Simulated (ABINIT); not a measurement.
A series of runs on MgO (P6_3/mmc).

```xyz
4
Lattice="3.4864 0.0000 0.0000 -1.7432 3.0193 0.0000 0.0000 0.0000 4.1780" Properties=species:S:1:pos:R:3 pbc="T T T"
Mg    1.7432    1.0064    3.1335
Mg    0.0000    2.0129    1.0445
O     1.7432    1.0064    1.0445
O     0.0000    2.0129    3.1335
```

The cell and positions are those that the Materials Project relaxed with its own functionals (PBE, PBE+U or r2SCAN), kept fixed. This is not the form that MgO usually takes at ambient conditions.

One G0W0 run on LDA (3×3×4 mesh, 167 bands, screening to 179.6 eV, Godby-Needs plasmon pole) corrected all points of the mesh. The rows give the lowest empty level at some of them and its correction, each set counted from its own valence top. Program: ABINIT 10.8.3.

```tsv
k point	LDA level (eV)	correction (eV)
Γ	3.366	2.333
(0.000, 0.000, 0.500)	6.364	2.568
(0.333, 0.333, 0.000)	7.157	2.641
(0.333, 0.333, 0.500)	8.008	2.650
```

**Question.** Fit the values against the LDA level by a straight line and predict the withheld point, (0.333, 0.000, 0.000) (LDA level = 6.116). How good is the prediction?

Least squares: the means are x = 6.224 and y = 2.548 eV; Σ(x − x̄)(y − ȳ) = 0.8868 and Σ(x − x̄)² = 12.24, so the slope is 0.07246.

correction: 2.097 +0.0725 x eV, with an r.m.s. residual of 0.020 eV. It predicts 2.540 eV; the run gave 2.599 eV, a miss of +0.059 eV, 19 % of the range of the series. The form is too simple for this series.

A rigid shift has slope zero. Here the lowest empty band is stretched by 7.2 %, and over these points the correction spans 0.32 eV.

Limits: not at the basis limit; coarse k mesh.

Wall times in the study that this comes from, which may hold more runs than are used here (ABINIT, LDA, MgO, 4 atoms, cutoff 38 Ha), all on 4 MPI ranks of Arm Neoverse V2, shared host:

| run | k-mesh | bands | screening cutoff | frequencies | wall time |
| --- | --- | --- | --- | --- | --- |
| SCF | 6×6×6 | – | – | – | 18 s |
| states at fixed density | 3×3×4 | 175 | – | – | 82 s |
| screening | 3×3×4 | 167 | 6.6 Ha | plasmon pole | 37 s |
| G0W0 self-energy | 3×3×4 | 167 | 6.6 Ha | plasmon pole | 4.2 min |

Each time is that of one step. Some steps read the files of earlier runs, which need not all be listed here.

[Paths, hosts, dates, memory and timing lines, banners, echoed tables and standing remarks are left out of the program output.]

[Logs are printed without paths, hosts, clocks, repeated set-up lines and the standing remarks that a program may print on its own settings, such as how far it seeks lower states.]

[Runs of the session that timed out or met a known fault of the program may be left out.]

[Hosts, paths, dates, database ids (printed as entryN), source tags and the programs' standing remarks are cut or masked in the printed files.]

[G0W0 gaps are taken among the corrected bands and points alone; a level outside them can change the order at an edge.]

[Where the unnamed code stands beside ABINIT at settings called matched, ABINIT's density can come from a denser mesh and the files from another edition; pairs whose starting gaps differed by over 0.03 eV were left out, so agreement reads better than it is.]
